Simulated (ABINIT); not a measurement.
An input for ABINIT 10.8.3 (Cs2SnBr6 (Fm-3m)):

```
acell 3*1.0 Angstrom
rprim 
  0.000000000000 5.493141607300 5.493141607300
  5.493141607300 0.000000000000 5.493141607300
  5.493141607300 5.493141607300 0.000000000000
ntypat 3
znucl 55 50 35
natom 9
typat 1 1 2 3 3 3 3 3 3
xred 
  0.750000000000 0.750000000000 0.750000000000
  0.250000000000 0.250000000000 0.250000000000
  0.000000000000 0.000000000000 0.000000000000
  0.239351610000 0.239351610000 0.760648390000
  0.760648390000 0.760648390000 0.239351610000
  0.760648390000 0.239351610000 0.239351610000
  0.239351610000 0.760648390000 0.239351610000
  0.239351610000 0.760648390000 0.760648390000
  0.760648390000 0.239351610000 0.760648390000
pp_dirpath "pseudos"
pseudos "Cs.upf, Sn.upf, Br.upf"
ecut 32
ngkpt 2 2 2
nshiftk 1
shiftk 0 0 0
kptopt 1
chksymbreak 0
istwfk *1
occopt 1
irdwfk 1
optdriver 3
nband 287
ecuteps 4.5
inclvkb 2
awtr 1
symchi 1
gwcalctyp 2
nfreqre 16
freqremax 40 eV
nfreqim 8
spmeth 1
nomegasf 120
indata_prefix "in"
outdata_prefix "out"
tmpdata_prefix "tmp"
```

```sh
OMP_NUM_THREADS=1 mpirun -n 8 abinit run.abi > log
```

Q: How long will it take on 8 MPI ranks of AMD EPYC 9R45, shared host, and how much memory?

It took 2.7 min; on shared hardware allow 82 s to 5.5 min. Peak host memory was 17 GiB.

[Paths, hosts, dates, memory and timing lines, banners, echoed tables and standing remarks are left out of the program output.]

[Logs are printed without paths, hosts, clocks, repeated set-up lines and the standing remarks that a program may print on its own settings, such as how far it seeks lower states.]

[Runs of the session that timed out or met a known fault of the program may be left out.]

[Hosts, paths, dates, database ids (printed as entryN), source tags and the programs' standing remarks are cut or masked in the printed files.]

[G0W0 gaps are taken among the corrected bands and points alone; a level outside them can change the order at an edge.]

[Where the unnamed code stands beside ABINIT at settings called matched, ABINIT's density can come from a denser mesh and the files from another edition; pairs whose starting gaps differed by over 0.03 eV were left out, so agreement reads better than it is.]
